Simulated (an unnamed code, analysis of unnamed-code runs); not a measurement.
# SiC (F-43m): Sn_Si, q = +1, part 2 of 2

One charge state (+1) of a substitutional impurity in SiC (F-43m), run in a cell of 54 host atoms with 1 Si taken out and 1 Sn put in.

unnamed code; plane-wave PAW DFT, PBE; relaxation and single points of a defect supercell at fixed charge in a uniform background.

So far: The starting structure; Relaxation, PBE.

## 3. Levels and charges at this geometry

Level of this step: plane-wave PAW DFT, PBE; single point of a charged defect supercell on the structure relaxed with PBE; PAW set soft_1 (unnamed code).

Defect states can disperse in a cell of this size, so the energy is taken again at a 2×2×2 shifted mesh, on the relaxed structure. This run also reports how far each state near the gap is spread, and the spin density at the nuclei.

The sampling is now a 2×2×2 shifted mesh.

The input, qp1_M1.point/input.yaml:

```yaml
crystal:
  checkpoint: "../qp1_M1.relax_smeared.run"
  host: checkpoint
total_charge: 1
basis:
  ecutwfc: 420
  xc_grid: 2
hamiltonian:
  xc: pbe
  pseudopotentials: { kind: paw, paw: { folder: soft_1 } }
kpoints:
  mp_grid: { grid: [2, 2, 2], shift: [0.5, 0.5, 0.5] }
magnetization:
  spin_polarized: true
  initial_magnetization: 1
  spin_locking: { lock_magnetization: hard }
scf:
  occupations: { method: fermi_dirac, width: 0.01 }
  max_iter: 100
output:
  forces: true
  eigenvalues: true
  charged_corrections:
    epsilon: 7.06
    static_epsilon: 10.43
    defect_position: [0.333333, 0.666667, 0.666667]
  eigenstates: { localisation: true }
  populations: true
  efg: {}
  band_densities: [{ bands: [v1, v1] }, { bands: [c1, c1] }]
  write_density: true
  write_potential: true
  volumetric_format: npy
  elf: true
checkpoint:
  read: "../qp1_M1.relax_smeared.run"
  write: "../qp1_M1.point.run"
  compress: false
  write_wavefunctions: false
  write_every: 100000
```

The run is started by

```bash
$ dft run input.yaml --threads 4 --pin off --max-ram 7536MiB --backend cpu --events-out ev --progress --plain --runs-dir out
```

Numbers of over 12 decimals in the logs are rounded to 6 here.

What it wrote:

```text
[...]
Warning: at least one further symmetry operation maps every atom of the structure, as the run holds it, onto an atom to within 2.21e-5 (fractional), and is not used: no operation is sought that the atoms, as the run holds them, miss by more than 2.00e-5, [...]
crystal.checkpoint: the structure is that of <dir>, a `relax` run, at its step 9: its result, under pbe at a charge of 1 e; 54 atoms read, 0 with a starting moment; crystal.structure_sha256 for this input is
Sn: output.efg is read without spin–orbit coupling, which moves field gradients at and beside such atoms by some per cent and up to a factor of two; PAW files take it under magnetization.noncollinear and magnetization.spin_orbit
[...]
Crystal: 54 atoms, lattice volume = 566.950 Å³
Basis set: ecut = 420 eV, 11017 PW (Γ), exchange–correlation on 128×128×128 points (8 copies of the dense FFT grid, shifted against one another)
Bands: 167, of which v1, the nominal top of the filled ones, is band 113 counted from 1 (112 counted from 0)
Symmetry: 1 space group operations
[...]
k-points: 4 of 8 (time reversal used)
[...]
Stability of the state it starts from, as read at its close in the collinear treatment: not read negative (Ritz values of 1 − χ₀K, real part plus size of imaginary part, from 0.86 to 1.5, by its mixing steps under no symmetry); [...]
Starting moments: Σ|m| = 1 μB on 54 of 54 sites; this step starts from the density that it was given
[...]
iter 1 solved again at ethr=4.05e-4 eV; its pass at ethr=3.10e-3 eV (dr2=9.10e-1 eV) is discarded
[...]
SCF iter   9: F=-29348.233895 eV  HF=-29348.233895 eV  |F-HF|=7.97e-10  |Δ(HF+E_count)|=   2.33e-8  Δρ=4.32e-7 (↑4.32e-7 ↓4.06e-7)  dr2=2.88e-9  dr2_m=1.57e-10  M=1.000 μB ∫|m|=1.076 μB  ethr=8.89e-12  ⟨swp⟩=8.0  Hψ=6828  notcnv=0
SCF 1 converged in 9 iterations: F = -29348.233895 eV  dr2 = 2.88e-9
[...]
SCF converged after 9 iterations
[...]
Magnetization: 1.0000 μB (113.0000 up, 112.0000 down)
Absolute magnetization: 1.0793 μB (∫|ρ↑−ρ↓|, with the PAW one-centre terms)
[...]
Per-site moments (μB) at R_I (Å): [(0.00082234, 0.781191), (0.017876, 0.781162), (0.000890944, 0.781186), [... 51 left out ...]
Free energy (F): -29348.233895 eV
[...]
Internal energy: -29348.232807 eV  (E = F + TS)
E sigma→0 (E₀):  -29348.233351 eV
Entropy (-TS):   -0.001088 eV (-0.020 meV/atom)
Fermi energy:    9.513934 (↑ 10.524209, ↓ 9.468213) eV
[...]
--- Forces (eV/Å), atoms counted from 1 ---
  atom   1  Si     0.03418451    -0.03152089    -0.03270598
  atom   2  C     -0.07365954     0.01926311     0.01796460
  [... 2 atoms left out ...]
  atom   5  Si     0.12632858    -0.03105083     0.03163055
  [... 12 atoms left out ...]
  atom  18  C     -0.30892734     0.14275354     0.14407854
  [... 2 atoms left out ...]
  atom  21  Si     0.29667882    -0.03463124    -0.08486753
  [... 1 atom left out ...]
  atom  23  Si     0.10920918    -0.13703137    -0.09087701
  [... 6 atoms left out ...]
  atom  30  C     -0.21356456     0.08317447     0.04375091
  [... 2 atoms left out ...]
  atom  33  Si     0.14773364    -0.04489338    -0.16448188
  atom  34  C     -0.21313768     0.04181137     0.08343327
  atom  35  Sn     0.28034998    -0.06002010    -0.05999625
  atom  36  C     -0.23285671     0.02940428     0.02994419
  [... 14 atoms left out ...]
  atom  51  Si     0.14833680     0.04226394    -0.06120297
  [... 3 atoms left out ...]
  max |Σ_I F_I| component: 9.86e-6 eV/Å
--- PAW observables at the nuclei: V_zz in 10²¹ V/m², potentials from the cell's mean, atoms counted from 1 ---
  [... 8 lines on atoms farther from the defect left out ...]
  atom   5  Si V_zz =    -0.732523   η = 0.3785   by run symmetry: allowed
            electrostatic potential = -1362.252523 V   contact ρ = 12872.699553 e/Å³   contact ρ_s (e/Å³): all electrons -0.076811, valence -0.074654
  [... 24 lines on atoms farther from the defect left out ...]
  atom  18  C  V_zz =    +1.353135   η = 0.2091   by run symmetry: allowed
[...]
atom  21  Si V_zz =    +0.801729   η = 0.6868   by run symmetry: allowed
[...]
atom  23  Si V_zz =    +0.876387   η = 0.5608   by run symmetry: allowed
[...]
atom  30  C  V_zz =    +1.021763   η = 0.3265   by run symmetry: allowed
[...]
atom  33  Si V_zz =    +0.857111   η = 0.5302   by run symmetry: allowed
[...]
atom  34  C  V_zz =    +1.021803   η = 0.3264   by run symmetry: allowed
[...]
atom  35  Sn V_zz =    +4.616267   η = 0.6012   by run symmetry: allowed
[...]
atom  36  C  V_zz =    +0.563599   η = 0.3996   by run symmetry: allowed
[...]
atom  51  Si V_zz =    -0.782912   η = 0.2841   by run symmetry: allowed
[...]
--- Charged-cell corrections in eV (Makov–Payne, q = +1.000 e, ε = 7.060 of the electrons, 10.430 with the ions) ---
[...]
E_corr1          = +0.355884  (monopole, q²α_M/2εL)
  F Makov-Payne    = n/a  (the rows are of the electrons' constant alone; dft place-levels tells what screens the charge)
[...]
--- Band table (eV; the first three rows and the last of 8) ---
[...]
[... further k-points left out ...]
--- Löwdin populations: 54 sites ---
  site symbol       q [e]    m [muB]
     0     Si      2.9941    -0.0019
     1      C      4.8989     0.0287
  [... 2 atoms left out ...]
     4     Si      2.9888    -0.0034
  [... 12 atoms left out ...]
    17      C      4.9214     0.0962
  [... 2 atoms left out ...]
    20     Si      2.9853    -0.0028
  [... 1 atom left out ...]
    22     Si      2.9850    -0.0020
  [... 6 atoms left out ...]
    29      C      4.9375     0.0692
  [... 2 atoms left out ...]
    32     Si      2.9857    -0.0032
    33      C      4.9375     0.0693
    34     Sn     12.7981     0.0162
    35      C      4.9453     0.0415
  [... 14 atoms left out ...]
    50     Si      2.9874    -0.0018
  [... 3 atoms left out ...]
  spilling = 0.008857 (of n_electrons = 225.000000)
--- Band densities, each state counted as filled ---
  window                                       electrons  max residual (eV)  cut levels
  bands: [v1, v1]                    1.000000 + 1.000000             3.2e-4           0
  bands: [c1, c1]                    1.000000 + 1.000000             1.3e-4           0
```

Elapsed: 2.1 min, on 4 threads of Arm Neoverse N1, shared host; peak memory 2.2 GiB; 8.2 min of CPU time.

In the SCF lines HF is the Harris–Foulkes energy and dr2 the Hartree energy of the density residual, in eV; the loop may stop once dr2 is under the threshold and the program's other checks hold. Hψ counts applications of the Hamiltonian.

Under PBE at a 2×2×2 shifted mesh the largest force component on this structure is 0.31 eV/Å, so it isn't at rest in these settings.

From eigenstates.tsv, first k-point; energies on the run's zero. The participation number counts the atoms that a state is spread over, of 54; bands count from 0.

| spin | band | energy (eV) | occupation | participation | largest share on | share |
| --- | --- | --- | --- | --- | --- | --- |
| down | 105 | 8.773 | 1.00 | 36.8 | C48 | 0.05 |
| down | 106 | 8.868 | 1.00 | 33.7 | C12 | 0.06 |
| down | 107 | 8.913 | 1.00 | 33.4 | C28 | 0.08 |
| down | 108 | 8.968 | 1.00 | 24.7 | C36 | 0.12 |
| down | 109 | 9.112 | 1.00 | 28.3 | C30 | 0.08 |
| down | 110 | 9.179 | 1.00 | 28.7 | C18 | 0.10 |
| down | 111 | 9.558 | 0.00 | 32.0 | C30 | 0.07 |
| down | 112 | 9.649 | 0.00 | 28.7 | C18 | 0.10 |
| down | 113 | 12.066 | 0.00 | 50.0 | Si37 | 0.03 |
| down | 114 | 12.108 | 0.00 | 49.9 | Si9 | 0.03 |
| down | 115 | 12.114 | 0.00 | 49.8 | Si9 | 0.03 |
| up | 107 | 8.862 | 1.00 | 32.3 | C28 | 0.08 |
| up | 108 | 8.942 | 1.00 | 25.3 | C36 | 0.12 |
| up | 109 | 9.057 | 1.00 | 27.8 | C30 | 0.08 |
| up | 110 | 9.102 | 1.00 | 28.2 | C18 | 0.10 |
| up | 111 | 9.499 | 1.00 | 34.6 | C30 | 0.06 |
| up | 112 | 9.560 | 1.00 | 33.1 | C18 | 0.08 |
| up | 113 | 12.060 | 0.00 | 50.0 | Si37 | 0.03 |
| up | 114 | 12.102 | 0.00 | 49.9 | Si9 | 0.03 |
| up | 115 | 12.109 | 0.00 | 49.8 | Si9 | 0.03 |
| up | 116 | 12.783 | 0.00 | 50.3 | Si29 | 0.03 |
| up | 117 | 12.817 | 0.00 | 51.0 | Si53 | 0.03 |

Valence electrons by atom (Löwdin), nearest atoms first, with the excess over far atoms of the same element, which can also hold differences between inequivalent host sites (the log counts sites from 0):

| atom | distance from the centre (Å) | electrons | excess |
| --- | --- | --- | --- |
| Sn35 | 0.01 | 12.798 | - |
| C34 | 2.08 | 4.937 | 0.035 |
| C36 | 2.08 | 4.945 | 0.043 |
| C30 | 2.09 | 4.937 | 0.035 |
| C18 | 2.11 | 4.921 | 0.019 |
| Si21 | 3.12 | 2.985 | -0.006 |
| Si23 | 3.12 | 2.985 | -0.006 |
| Si5 | 3.12 | 2.989 | -0.002 |

The largest moments in the atoms' spheres: C18 0.06, C34 0.04, C30 0.04, C50 0.04, C42 0.04, C20 0.03 μB.

Contact couplings A = (2/3) μ0 ge μB gN μN ρs / (2S h), for each element's most abundant magnetic isotope:

| atom | isotope | distance from the centre (Å) | contact spin density (e/Å³) | A (MHz) |
| --- | --- | --- | --- | --- |
| Sn35 | 119Sn | 0.01 | -0.593 | 147.3 |
| Si13 | 29Si | 3.13 | -0.0768 | 10.1 |
| Si5 | 29Si | 3.12 | -0.0768 | 10.1 |
| C18 | 13C | 2.11 | 0.0536 | 8.9 |
| Si17 | 29Si | 3.13 | -0.0676 | 8.9 |
| Si51 | 29Si | 3.13 | -0.0667 | 8.8 |
| Si47 | 29Si | 3.14 | -0.0667 | 8.8 |
| Si37 | 29Si | 5.36 | -0.0636 | 8.4 |
| Si49 | 29Si | 5.36 | -0.0589 | 7.8 |
| Si41 | 29Si | 5.36 | -0.0589 | 7.8 |

Spin density in the ac plane at fractional y = 0.667, through the centre, with atoms of Si and Sn within 0.45 Å of it.

Ten even steps from '0' (-0.10 × 1e-2 e/Å³) to '9' (1.77 × 1e-2 e/Å³), each cell a mean:
```
00000000000000000000001000
21000000011000000110000001
33100000023210000122100002
45422100013321000133210002
23675310001354200123442101
01499521100145420011476300
00168511200013431000146520
00023311321001221000013320
00001100232100000000001100
11000000011210000010000000
12100000122210000111100000
13210000135420000122210000
12322100125531000012321000
00133210012343200001342100
00023320000145420000133210
00001221000024431000012110
00000000000011210000000000
11000000011000000121000000
12100000123100000254100000
12210000124320000256310000
12332100013442100135432100
00134210000354200001476310
00023321000134320000278620
00001211000012210000134420
```
Columns run along a (9.3 Å), rows up along c (9.3 Å). Atoms in or near the plane, at fractional coordinates: Si at (0.00, 0.00), Si at (0.00, 0.33), Si at (0.00, 0.67), Si at (0.34, 0.00), Si at (0.34, 0.33), Sn at (0.33, 0.67), Si at (0.67, 0.00), Si at (0.67, 0.33), Si at (0.67, 0.67).

Valence density in the ac plane at fractional y = 0.667, through the centre, with atoms of Si and Sn within 0.45 Å of it. It is the smooth field of the valence electrons, not physical close to the nuclei.

Values in units of 1e0 e/Å³, 13 rows by 16 columns, each cell a mean:
```
0.3 0.3 0.2 0.2 0.2 0.3 0.3 0.3 0.2 0.2 0.3 0.3 0.3 0.2 0.2 0.3
0.6 0.6 0.3 0.1 0.1 0.4 0.6 0.5 0.2 0.1 0.3 0.6 0.5 0.2 0.1 0.3
0.6 0.8 0.5 0.4 0.5 0.5 0.6 0.8 0.5 0.3 0.3 0.7 0.9 0.6 0.3 0.3
0.5 0.6 0.5 0.7 4.1 5.5 1.5 0.6 0.6 0.5 0.3 0.5 0.8 0.7 0.6 0.3
0.2 0.3 0.2 0.3 2.8 8.8 4.7 0.5 0.2 0.3 0.2 0.2 0.4 0.3 0.3 0.2
0.5 0.5 0.2 0.1 0.2 1.1 1.5 0.4 0.1 0.1 0.3 0.5 0.4 0.2 0.1 0.2
0.5 0.8 0.6 0.2 0.2 0.3 0.6 0.5 0.3 0.2 0.3 0.7 0.8 0.4 0.2 0.2
0.5 0.8 0.8 0.6 0.3 0.4 0.7 0.8 0.7 0.4 0.3 0.6 0.9 0.8 0.5 0.3
0.2 0.4 0.4 0.4 0.3 0.2 0.4 0.5 0.5 0.4 0.2 0.3 0.4 0.4 0.4 0.2
0.4 0.4 0.2 0.1 0.2 0.4 0.4 0.3 0.2 0.2 0.3 0.4 0.3 0.2 0.1 0.3
0.5 0.7 0.4 0.2 0.2 0.4 0.7 0.6 0.2 0.1 0.3 0.7 0.7 0.3 0.1 0.2
0.5 0.9 0.8 0.5 0.3 0.4 0.8 0.9 0.6 0.4 0.3 0.7 0.9 0.7 0.4 0.3
0.3 0.6 0.6 0.5 0.4 0.2 0.5 0.6 0.6 0.5 0.2 0.4 0.6 0.6 0.5 0.2
```
Columns run along a (9.3 Å), rows up along c (9.3 Å). Atoms in or near the plane, at fractional coordinates: Si at (0.00, 0.00), Si at (0.00, 0.33), Si at (0.00, 0.67), Si at (0.34, 0.00), Si at (0.34, 0.33), Sn at (0.33, 0.67), Si at (0.67, 0.00), Si at (0.67, 0.33), Si at (0.67, 0.67).

ELF in the ac plane at fractional y = 0.667, through the centre, with atoms of Si and Sn within 0.45 Å of it. It is the smooth field of the valence electrons, not physical close to the nuclei.

Values, 13 rows by 16 columns, each cell a mean:
```
0.43 0.40 0.36 0.30 0.32 0.37 0.41 0.40 0.28 0.33 0.35 0.41 0.41 0.30 0.29 0.34
0.80 0.78 0.44 0.14 0.20 0.59 0.82 0.70 0.29 0.14 0.52 0.82 0.76 0.35 0.11 0.44
0.77 0.73 0.66 0.34 0.25 0.40 0.68 0.72 0.72 0.43 0.51 0.77 0.72 0.73 0.47 0.46
0.61 0.79 0.67 0.35 0.10 0.09 0.34 0.63 0.78 0.67 0.33 0.70 0.79 0.78 0.78 0.32
0.33 0.41 0.42 0.28 0.17 0.02 0.09 0.31 0.40 0.43 0.30 0.33 0.50 0.49 0.52 0.31
0.74 0.73 0.39 0.12 0.21 0.26 0.25 0.29 0.16 0.16 0.52 0.77 0.65 0.27 0.11 0.38
0.73 0.77 0.71 0.44 0.26 0.52 0.66 0.64 0.47 0.25 0.52 0.77 0.76 0.65 0.33 0.38
0.71 0.80 0.75 0.83 0.45 0.53 0.80 0.73 0.80 0.59 0.42 0.80 0.75 0.79 0.76 0.35
0.36 0.60 0.64 0.68 0.45 0.33 0.52 0.70 0.69 0.62 0.31 0.42 0.66 0.63 0.67 0.33
0.58 0.54 0.32 0.17 0.29 0.51 0.54 0.41 0.22 0.24 0.41 0.57 0.49 0.25 0.19 0.36
0.75 0.82 0.64 0.27 0.24 0.65 0.82 0.73 0.37 0.17 0.49 0.80 0.79 0.52 0.20 0.36
0.76 0.75 0.74 0.76 0.41 0.64 0.79 0.71 0.79 0.52 0.50 0.80 0.72 0.78 0.67 0.39
0.47 0.76 0.73 0.79 0.49 0.37 0.66 0.75 0.77 0.65 0.33 0.57 0.77 0.73 0.75 0.32
```
Columns run along a (9.3 Å), rows up along c (9.3 Å). Atoms in or near the plane, at fractional coordinates: Si at (0.00, 0.00), Si at (0.00, 0.33), Si at (0.00, 0.67), Si at (0.34, 0.00), Si at (0.34, 0.33), Sn at (0.33, 0.67), Si at (0.67, 0.00), Si at (0.67, 0.33), Si at (0.67, 0.67).

From the caveats of place-levels on the PBE run of this state at a 2×2×2 shifted mesh, each cut to its opening words:

- charge +1 (1 μB): it parts from the run at its places by a charge that spreads by about 2.7 Å along one vector (1.3 Å or more is wide), by its potential at epsilon 7.06, taken [...]
- charge +1 (1 μB): a band-filling correction moves a carrier to the host's band edge, which changes its energy by -0.235 eV
- charge +1 (1 μB): its alignment with the host at atomic sites is doubtful: the mean over the far sites moves by +0.0928 eV from their farther parts to their nearer, more than [...]
- charge +1 (1 μB): the host's ions (past the first shell or, of a walk that freed a part, those that it held) aren't shown at rest: they stand up to 0.036 Å off their sites, 1.85 [...]
- charge +1 (1 μB): its moments are held at its close (magnetization.spin_locking), by a field of 0.046 eV a Bohr magneton, and its energy and levels are of the state that this [...]

## 4. What came out

| Item | Value |
| --- | --- |
| charge | +1 |
| total moment | 1.00 μB, locked in the input |
| energy gained in the first finished relaxation of this state as set up | 3.87 eV, from the randomly displaced start |
| largest displacement from the ideal sites | 0.22 Å |
| neighbours of Sn35 | C 2.08, C 2.08, C 2.08, C 2.11, Si 3.13, Si 3.13, Si 3.13, Si 3.13, Si 3.13, Si 3.13, Si 3.13, Si 3.13, Si 3.13, Si 3.13 Å |
| move of Sn35 off its site | 0.00 Å |
| states at the filling edge | highest filled above lowest empty |
| largest moment in an atom's sphere | 0.06 μB on C18 |

**Reading.** At charge +1 the cell relaxes by 3.87 eV from its start (a figure that depends in part on that start) in its first finished relaxation; after the last one (PBE) atoms stand up to 0.22 Å from the ideal sites. place-levels (PBE) holds charge +1 at 1 μB, and puts (+1/0) at 0.00 eV (with band filling) above the valence top, with a gap of 1.37 eV. The energy fell by 3.866 eV from the randomly displaced start; against the sites as typed, C18 ends farthest off, by 0.22 Å, once the mean shift is taken out. Against a neutral run at the same places, place-levels reads the difference in charge as wide (2.69 Å where it is widest against the cell, wide from 1.31 Å); the carrier so read can be that of either run. Under PBE at a 2×2×2 shifted mesh, the highest filled level lies above the lowest empty one, over k-points or spin channels, under a smearing of 0.01 eV. Under PBE at a 2×2×2 shifted mesh, the place-levels run that reads this state adds a band-filling term of -0.24 eV, which it does where it finds carriers beyond a band edge of the host. Under PBE the spin or a carrier reads as spread out; as far as it is, those hyperfine couplings shrink as the cell grows and aren't those of a centre alone. Keep in mind: PBE makes the gap too small and tends to spread out bound carriers; spin–orbit coupling, which can matter with heavy atoms, is left out; force components of up to 0.31 eV/Å remain in a run at the final settings.

[Logs are printed without paths, hosts, clocks, repeated set-up lines and the standing remarks that a program may print on its own settings, such as how far it seeks lower states.]

[Hosts, paths, dates, database ids (printed as entryN), source tags and the programs' standing remarks are cut or masked in the printed files.]

[A defect's name tells the site on which it was built; relaxed atoms can leave that site.]

[For some hosts the program warned that the k-mesh of the response run may be too coarse for force constants and the static dielectric constant; such warnings are not shown here.]
